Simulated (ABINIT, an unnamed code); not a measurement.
# SnS2 (Berndtite-2T): G0W0 on several meshes in ABINIT

Wanted: mesh dependence and cost of G0W0 for SnS2 (Berndtite-2T).

Main program and level: ABINIT 10.8.3; PBEsol and many-body steps on it, plane waves.

The database entry behind the starting cell differs from later determinations by our own check (c about 0.5 % short), so it need not match the best structure at ambient conditions.

**1. Set-up**

Symmetry: P-3m1, No. 164, trigonal system. The conventional cell has a = 3.639 Å, b = 3.639 Å, c = 5.868 Å, α = 90.00°, β = 90.00°, γ = 120.00°. Nearest to Sn lie 6 S at 2.56 Å. Nearest to S lie 3 Sn at 2.56 Å. Farther neighbours and most contacts between anions are not listed.

The cell and positions come from the Crystallography Open Database and are kept as given unless a step says otherwise.

**2. Empty states on the mesh, 3×3×2 mesh, 237 bands**

This step: ABINIT 10.8.3; DFT, PBEsol, plane waves, norm-conserving pseudopotentials.

The sums over transitions need many empty states on a uniform mesh; this step solves for them.

run.abi reads:

```
acell 3*1.0 Angstrom
rprim 
  3.639000000016 -0.000000000004 0.000000000000
  -1.819500000005 3.151466444388 0.000000000000
  0.000000000000 0.000000000000 5.868000000000
ntypat 2
znucl 50 16
natom 3
typat 1 2 2
xred 
  0.000000000000 0.000000000000 0.000000000000
  0.333333333333 0.666666666667 0.250000000000
  0.666666666667 0.333333333333 0.750000000000
pp_dirpath "pseudos"
pseudos "Sn.upf, S.upf"
ecut 38
ngkpt 3 3 2
nshiftk 1
shiftk 0 0 0
kptopt 1
chksymbreak 0
iscf -2
irdden 1
istwfk *1
nband 237
nbdbuf 20
tolwfr 1e-09
nstep 60
prtvol 0
indata_prefix "in"
outdata_prefix "out"
tmpdata_prefix "tmp"
```

The run is started by

```console
OMP_NUM_THREADS=1 mpirun -n 4 abinit run.abi > log
```

Numbers of over 12 decimals in the logs are rounded to 6 here.

What it wrote:

```text
.Version 10.8.3 of ABINIT. v10.8.2 released Aug 2026.

 Symmetries : space group P-3 m 1 (#164); Bravais hP (primitive hexag.)
[... echo of the input left out ...]
== DATASET  1 ==================================================================
-   mpi_nproc: 4, omp_nthreads: 1 (-1 if OMP is not activated)

--- !DatasetInfo
iteration_state: {dtset: 1, }
dimensions: {natom: 3, nkpt: 6, mband: 237, nsppol: 1, nspinor: 1, nspden: 1, mpw: 5155, }
cutoff_energies: {ecut:  38.0, pawecutdg:  -1.0, }
[...]
4.26023    4.26332    4.26332    4.28207    4.30076    4.30280    4.33303    4.33303
   4.33358    4.33358    4.35681    4.35684    4.35685    4.35697    4.36883    4.36883
   4.37253    4.38914    4.41586    4.41729    4.42065
 prteigrs : prtvol=0 or 1, do not print more k-points.

== END DATASET(S) ==============================================================
================================================================================

 -outvars: echo values of variables after computation  --------
            nband         237
             nkpt           6
          spgroup         164
 [... the other variables as echoed above ...]

 Calculation completed.
```

Run time: 1.9 min. Hardware: 4 MPI ranks of Arm Neoverse V1, shared host; peak memory 0.44 GiB.

This step gave:

* gap: 1.819 eV
* k of the valence top: 0, 0, 0
* k of the conduction bottom: 0.3333, 0, 0.5
* least direct gap: 1.859 eV
* k points computed: 6
* lowest point of the top converged band, above the valence top: 109.3558 eV

On this mesh the gap is 1.819 eV.

The density comes from a self-consistent run that is not shown.

**3. Screening, 3×3×2 mesh, 98 bands, screening to 141.5 eV**

The RPA dielectric matrix is built and inverted for each q.

This step: RPA screening on PBEsol, plane waves, norm-conserving pseudopotentials.

Edit run.abi of step 2 so:

```diff
@@ -21,10 +21,11 @@
 chksymbreak 0
-iscf -2
-irdden 1
 istwfk *1
-nband 237
-nbdbuf 20
-tolwfr 1e-09
-nstep 60
-prtvol 0
+occopt 1
+irdwfk 1
+optdriver 3
+nband 98
+ecuteps 5.2
+inclvkb 2
+awtr 1
+symchi 1
 indata_prefix "in"
```

What it wrote:

```text
.Version 10.8.3 of ABINIT. v10.8.2 released Aug 2026.

 Symmetries : space group P-3 m 1 (#164); Bravais hP (primitive hexag.)
[... echo of the input left out ...]
== DATASET  1 ==================================================================
-   mpi_nproc: 4, omp_nthreads: 1 (-1 if OMP is not activated)

--- !DatasetInfo
iteration_state: {dtset: 1, }
dimensions: {natom: 3, nkpt: 6, mband: 98, nsppol: 1, nspinor: 1, nspden: 1, mpw: 5155, }
cutoff_energies: {ecut:  38.0, pawecutdg:  -1.0, }
electrons: {nelect:   3.40000000E+01, charge:   0.00000000E+00, occopt:   1.00000000E+00, tsmear:   1.00000000E-02, }

 SCREENING: Calculation of the susceptibility and dielectric matrices

 Based on a program developped by R.W. Godby, V. Olevano, G. Onida, and L. Reining.
 Incorporated in ABINIT by V. Olevano, G.-M. Rignanese, and M. Torrent.
.Using double precision arithmetic ; gwpc =  8

[... cell and pseudopotentials left out ...]
--------------------------------------------------------------------------------

 ==== K-mesh for the wavefunctions ====
 Number of points in the irreducible wedge :     6
[... list of points left out ...]
 Together with 12 symmetry operations and time-reversal symmetry
 yields    18 points in the full Brillouin Zone.

 ==== Q-mesh for the screening function ====
 Number of points in the irreducible wedge :     6
[... list of points left out ...]
 Together with 12 symmetry operations and time-reversal symmetry
 yields    18 points in the full Brillouin Zone.

 setmesh: FFT mesh size selected  =    24x   24x   45
          total number of points  =        25920

 vcoul_init : cutoff-mode = AUXILIARY_FUNCTION
 q-points for optical limit:   1
     1)      0.000010    0.000020    0.000030

- screening: taking advantage of time-reversal symmetry
- Maximum band index for partially occupied states nbvw = 17
- Remaining bands to be divided among processors   nbcw = 81
- Number of bands treated by each node ~20

 Number of electrons calculated from density =   34.0000; Expected =   34.0000
 average of density, n =  0.074868
 r_s =    1.4719
 omega_plasma =   26.3939 [eV]

 calculating chi0 at frequencies [eV] :
  1    0.000000E+00    0.000000E+00
  2    0.000000E+00    2.639395E+01

--------------------------------------------------------------------------------
  q-point number  1        q = ( 0.000000, 0.000000, 0.000000) [r.l.u.]
--------------------------------------------------------------------------------
[... chi0 elements left out ...]
 For q-point:  0.000010 0.000020 0.000030
  dielectric constant =  11.8627
  dielectric constant without local fields =  13.7654

  Average fulfillment of the sum rule on Im[epsilon] for q-point    1 :     56.22  [%]
[... wings left out ...]
  q-point number  2        q = ( 0.333333, 0.000000, 0.000000) [r.l.u.]
--------------------------------------------------------------------------------
[... chi0 elements left out ...]
  Average fulfillment of the sum rule on Im[epsilon] for q-point    2 :     61.29  [%]

 [... 4 further q-points ...]
```

Elapsed: 20 s, on 4 MPI ranks; peak memory 0.77 GiB; 80 s of CPU time.

Numbers from this step:

| Property | Result |
| --- | --- |
| ε∞ with local fields, on this mesh, along the program's q direction | 11.86 |
| the same without local fields | 13.77 |
| plasma frequency | 26.39 eV |
| plane waves in the screening matrix | 263 |

Local fields lower ε∞ by 14 %. On a Γ-centred mesh this coarse the value itself is usually too large, while a short band sum pulls it down.

**4. 3×3×2**

The self-energy is evaluated for the states that the input lists, and the levels follow from it, in one-shot runs by the linearised quasiparticle equation.

This step: G0W0 on PBEsol, plane waves, norm-conserving pseudopotentials.

Edit run.abi of step 3 so:

```diff
@@ -24,8 +24,17 @@
 irdwfk 1
-optdriver 3
+optdriver 4
 nband 98
+gwcalctyp 0
+ecutsigx 38
+symsigma 1
+nkptgw 2
+kptgw 
+  0.0000000000 0.0000000000 0.0000000000
+  0.3333333333 0.0000000000 0.5000000000
+bdgw 
+  15 19
+  16 19
 ecuteps 5.2
-inclvkb 2
-awtr 1
-symchi 1
+irdscr 1
+ppmodel 1
 indata_prefix "in"
```

What it wrote:

```text
.Version 10.8.3 of ABINIT. v10.8.2 released Aug 2026.

 Symmetries : space group P-3 m 1 (#164); Bravais hP (primitive hexag.)
[... echo of the input left out ...]
== DATASET  1 ==================================================================
-   mpi_nproc: 4, omp_nthreads: 1 (-1 if OMP is not activated)

--- !DatasetInfo
iteration_state: {dtset: 1, }
dimensions: {natom: 3, nkpt: 6, mband: 98, nsppol: 1, nspinor: 1, nspden: 1, mpw: 5155, }
cutoff_energies: {ecut:  38.0, pawecutdg:  -1.0, }
electrons: {nelect:   3.40000000E+01, charge:   0.00000000E+00, occopt:   1.00000000E+00, tsmear:   1.00000000E-02, }

 SIGMA: Calculation of the GW corrections

 Based on a program developped by R.W. Godby, V. Olevano, G. Onida, and L. Reining.
 Incorporated in ABINIT by V. Olevano, G.-M. Rignanese, and M. Torrent.
.Using double precision arithmetic ; gwpc =  8

[... cell and pseudopotentials left out ...]
--------------------------------------------------------------------------------

 ==== K-mesh for the wavefunctions ====
 Number of points in the irreducible wedge :     6
[... list of points left out ...]
 Together with 12 symmetry operations and time-reversal symmetry
 yields    18 points in the full Brillouin Zone.

 ==== Q-mesh for screening function ====
 Number of points in the irreducible wedge :     6
[... list of points left out ...]
 Together with 12 symmetry operations and time-reversal symmetry
 yields    18 points in the full Brillouin Zone.

 vcoul_init : cutoff-mode = AUXILIARY_FUNCTION
 q-points for optical limit:   1
     1)      0.000010    0.000020    0.000030
 setmesh: FFT mesh size selected  =    36x   36x   64
          total number of points  =        82944

 Number of electrons calculated from density =   34.0000; Expected =   34.0000
 average of density, n =  0.074868
 r_s =    1.4719
 omega_plasma =   26.3939 [eV]

 === KS Band Gaps ===
  >>>> For spin  1
   Minimum direct gap =   1.8593 [eV], located at k-point      :   0.0000  0.0000  0.0000
   Fundamental gap    =   1.8187 [eV], Top of valence bands at :   0.0000  0.0000  0.0000
                                       Bottom of conduction at :   0.3333  0.0000  0.5000
 SIGMA fundamental parameters:
 PLASMON POLE MODEL  1
 number of plane-waves for SigmaX                 5155
 number of plane-waves for SigmaC and W            263
 number of plane-waves for wavefunctions          5155
 number of bands                                    98
 number of independent spin polarizations            1
 number of spinorial components                      1
 number of k-points in IBZ                           6
 number of q-points in IBZ                           6
 number of symmetry operations                      12
 number of k-points in BZ                           18
 number of q-points in BZ                           18
 number of frequencies for dSigma/dE                 9
 frequency step for dSigma/dE [eV]                0.25
 number of omega for Sigma on real axis              0
 max omega for Sigma on real axis  [eV]           0.00
 zcut for avoiding poles [eV]                     0.10

 EPSILON^-1 parameters (SCR file):
 dimension of the eps^-1 matrix on file            263
 dimension of the eps^-1 matrix used               263
 number of plane-waves for wavefunctions          5155
 number of bands                                    98
 number of q-points in IBZ                           6
 number of frequencies                               2
 number of real frequencies                          1
 number of imag frequencies                          1

 matrix elements of self-energy operator (all in [eV])

 Perturbative Calculation

--- !SelfEnergy_ee
iteration_state: {dtset: 1, }
kpoint     : [   0.000,    0.000,    0.000, ]
spin       : 1
KS_gap     :    1.859
QP_gap     :    2.865
Delta_QP_KS:    1.005
data: !SigmaeeData |
     Band     E0 <VxcDFT>   SigX SigC(E0)      Z dSigC/dE  Sig(E)    E-E0       E
       15   4.435 -13.574 -16.290   2.276   0.770  -0.299 -13.913  -0.339   4.096
       16   4.435 -13.574 -16.290   2.276   0.770  -0.299 -13.913  -0.339   4.096
       17   4.824 -13.400 -16.051   2.182   0.770  -0.298 -13.762  -0.361   4.463
       18   6.683 -13.131  -8.840  -3.483   0.797  -0.254 -12.487   0.644   7.327
       19   8.331 -11.117  -6.266  -4.083   0.809  -0.236 -10.496   0.621   8.952

--- !SelfEnergy_ee
iteration_state: {dtset: 1, }
kpoint     : [   0.333,    0.000,    0.500, ]
spin       : 1
KS_gap     :    2.369
QP_gap     :    3.357
Delta_QP_KS:    0.988
data: !SigmaeeData |
     Band     E0 <VxcDFT>   SigX SigC(E0)      Z dSigC/dE  Sig(E)    E-E0       E
       16   3.724 -12.645 -15.550   2.383   0.772  -0.296 -13.048  -0.403   3.321
       17   4.274 -13.273 -16.028   2.279   0.770  -0.299 -13.639  -0.366   3.908
       18   6.643 -12.888  -8.910  -3.197   0.795  -0.257 -12.266   0.621   7.264
       19   9.670 -11.087  -6.245  -4.144   0.803  -0.246 -10.526   0.560  10.230

== END DATASET(S) ==============================================================
================================================================================

 -outvars: echo values of variables after computation  --------
           etotal      0.0000000000E+00
            nband          98
             nkpt           6
          spgroup         164
 [... the other variables as echoed above ...]

 Calculation completed.
```

The job ended after 9.9 s (4 MPI ranks; peak memory 0.7 GiB; 40 s of CPU time).

This step gave:

- G0W0 gap on the points computed: 2.801 eV
- starting gap on the mesh: 1.819 eV
- k of the valence top: 0, 0, 0
- k of the conduction bottom: 0.3333, 0, 0.5
- Z at the valence top: 0.77
- Z at the conduction bottom: 0.795
- least direct G0W0 gap on the computed points: 2.864 eV

The gap on the mesh goes from 1.82 eV to 2.80 eV, a correction of +0.98 eV.

**5. Empty states on the mesh, 6×6×4 mesh, 106 bands**

This step: DFT, PBEsol, plane waves, norm-conserving pseudopotentials.

Edit run.abi of step 4 so:

```diff
@@ -16,3 +16,3 @@
 ecut 38
-ngkpt 3 3 2
+ngkpt 6 6 4
 nshiftk 1
@@ -21,20 +21,10 @@
 chksymbreak 0
+iscf -2
+irdden 1
 istwfk *1
-occopt 1
-irdwfk 1
-optdriver 4
-nband 98
-gwcalctyp 0
-ecutsigx 38
-symsigma 1
-nkptgw 2
-kptgw 
-  0.0000000000 0.0000000000 0.0000000000
-  0.3333333333 0.0000000000 0.5000000000
-bdgw 
-  15 19
-  16 19
-ecuteps 5.2
-irdscr 1
-ppmodel 1
+nband 106
+nbdbuf 8
+tolwfr 1e-09
+nstep 60
+prtvol 0
 indata_prefix "in"
```

What it wrote:

```text
.Version 10.8.3 of ABINIT. v10.8.2 released Aug 2026.

 Symmetries : space group P-3 m 1 (#164); Bravais hP (primitive hexag.)
[... echo of the input left out ...]
== DATASET  1 ==================================================================
-   mpi_nproc: 4, omp_nthreads: 1 (-1 if OMP is not activated)

--- !DatasetInfo
iteration_state: {dtset: 1, }
dimensions: {natom: 3, nkpt: 24, mband: 106, nsppol: 1, nspinor: 1, nspden: 1, mpw: 5155, }
cutoff_energies: {ecut:  38.0, pawecutdg:  -1.0, }
[...]
2.09585    2.10650    2.10650    2.11361    2.12843    2.14497    2.20062    2.22923
   2.22923    2.25519    2.25519    2.26107    2.27530    2.27530    2.32190    2.34606
   2.35872    2.35923
 prteigrs : prtvol=0 or 1, do not print more k-points.

== END DATASET(S) ==============================================================
================================================================================

 -outvars: echo values of variables after computation  --------
            nband         106
             nkpt          24
          spgroup         164
 [... the other variables as echoed above ...]

 Calculation completed.
```

Elapsed: 91 s, on 4 MPI ranks; peak memory 0.5 GiB.

This step gave:

| Property | Result |
| --- | --- |
| gap | 1.366 eV |
| k of the valence top | 0, 0, 0 |
| k of the conduction bottom | 0.5, 0, 0.25 |
| least direct gap | 1.859 eV |
| k points computed | 24 |
| lowest point of the top converged band, above the valence top | 55.7477 eV |

On this mesh the gap is 1.366 eV.

**6. Screening, 6×6×4 mesh, 98 bands, screening to 141.5 eV**

This step: RPA screening on PBEsol, plane waves, norm-conserving pseudopotentials.

Edit run.abi of step 5 so:

```diff
@@ -21,10 +21,11 @@
 chksymbreak 0
-iscf -2
-irdden 1
 istwfk *1
-nband 106
-nbdbuf 8
-tolwfr 1e-09
-nstep 60
-prtvol 0
+occopt 1
+irdwfk 1
+optdriver 3
+nband 98
+ecuteps 5.2
+inclvkb 2
+awtr 1
+symchi 1
 indata_prefix "in"
```

What it wrote:

```text
.Version 10.8.3 of ABINIT. v10.8.2 released Aug 2026.

 Symmetries : space group P-3 m 1 (#164); Bravais hP (primitive hexag.)
[... echo of the input left out ...]
== DATASET  1 ==================================================================
-   mpi_nproc: 4, omp_nthreads: 1 (-1 if OMP is not activated)

--- !DatasetInfo
iteration_state: {dtset: 1, }
dimensions: {natom: 3, nkpt: 24, mband: 98, nsppol: 1, nspinor: 1, nspden: 1, mpw: 5155, }
cutoff_energies: {ecut:  38.0, pawecutdg:  -1.0, }
electrons: {nelect:   3.40000000E+01, charge:   0.00000000E+00, occopt:   1.00000000E+00, tsmear:   1.00000000E-02, }

 SCREENING: Calculation of the susceptibility and dielectric matrices

 Based on a program developped by R.W. Godby, V. Olevano, G. Onida, and L. Reining.
 Incorporated in ABINIT by V. Olevano, G.-M. Rignanese, and M. Torrent.
.Using double precision arithmetic ; gwpc =  8

[... cell and pseudopotentials left out ...]
--------------------------------------------------------------------------------

 ==== K-mesh for the wavefunctions ====
 Number of points in the irreducible wedge :    24
[... list of points left out ...]
 Together with 12 symmetry operations and time-reversal symmetry
 yields   144 points in the full Brillouin Zone.

 ==== Q-mesh for the screening function ====
 Number of points in the irreducible wedge :    24
[... list of points left out ...]
 Together with 12 symmetry operations and time-reversal symmetry
 yields   144 points in the full Brillouin Zone.

 setmesh: FFT mesh size selected  =    24x   24x   45
          total number of points  =        25920

 vcoul_init : cutoff-mode = AUXILIARY_FUNCTION
 q-points for optical limit:   1
     1)      0.000010    0.000020    0.000030

- screening: taking advantage of time-reversal symmetry
- Maximum band index for partially occupied states nbvw = 17
- Remaining bands to be divided among processors   nbcw = 81
- Number of bands treated by each node ~20

 Number of electrons calculated from density =   34.0000; Expected =   34.0000
 average of density, n =  0.074868
 r_s =    1.4719
 omega_plasma =   26.3939 [eV]

 calculating chi0 at frequencies [eV] :
  1    0.000000E+00    0.000000E+00
  2    0.000000E+00    2.639395E+01

--------------------------------------------------------------------------------
  q-point number  1        q = ( 0.000000, 0.000000, 0.000000) [r.l.u.]
--------------------------------------------------------------------------------
[... chi0 elements left out ...]
 For q-point:  0.000010 0.000020 0.000030
  dielectric constant =   8.1223
  dielectric constant without local fields =   9.6588

  Average fulfillment of the sum rule on Im[epsilon] for q-point    1 :     56.26  [%]
[... wings left out ...]
  q-point number  2        q = ( 0.166667, 0.000000, 0.000000) [r.l.u.]
--------------------------------------------------------------------------------
[... chi0 elements left out ...]
  Average fulfillment of the sum rule on Im[epsilon] for q-point    2 :     67.54  [%]

 [... 22 further q-points ...]
```

The job ended after 7.4 min (4 MPI ranks; peak memory 2.1 GiB; 30 min of CPU time).

This step gave:

* ε∞ with local fields, on this mesh, along the program's q direction: 8.122
* the same without local fields: 9.659
* plasma frequency: 26.39 eV
* plane waves in the screening matrix: 263

[end of part 1 of 2]

[Paths, hosts, dates, memory and timing lines, banners, echoed tables and standing remarks are left out of the program output.]

[Logs are printed without paths, hosts, clocks, repeated set-up lines and the standing remarks that a program may print on its own settings, such as how far it seeks lower states.]

[Runs of the session that timed out or met a known fault of the program may be left out.]

[Hosts, paths, dates, database ids (printed as entryN), source tags and the programs' standing remarks are cut or masked in the printed files.]

[G0W0 gaps are taken among the corrected bands and points alone; a level outside them can change the order at an edge.]

[Where the unnamed code stands beside ABINIT at settings called matched, ABINIT's density can come from a denser mesh and the files from another edition; pairs whose starting gaps differed by over 0.03 eV were left out, so agreement reads better than it is.]
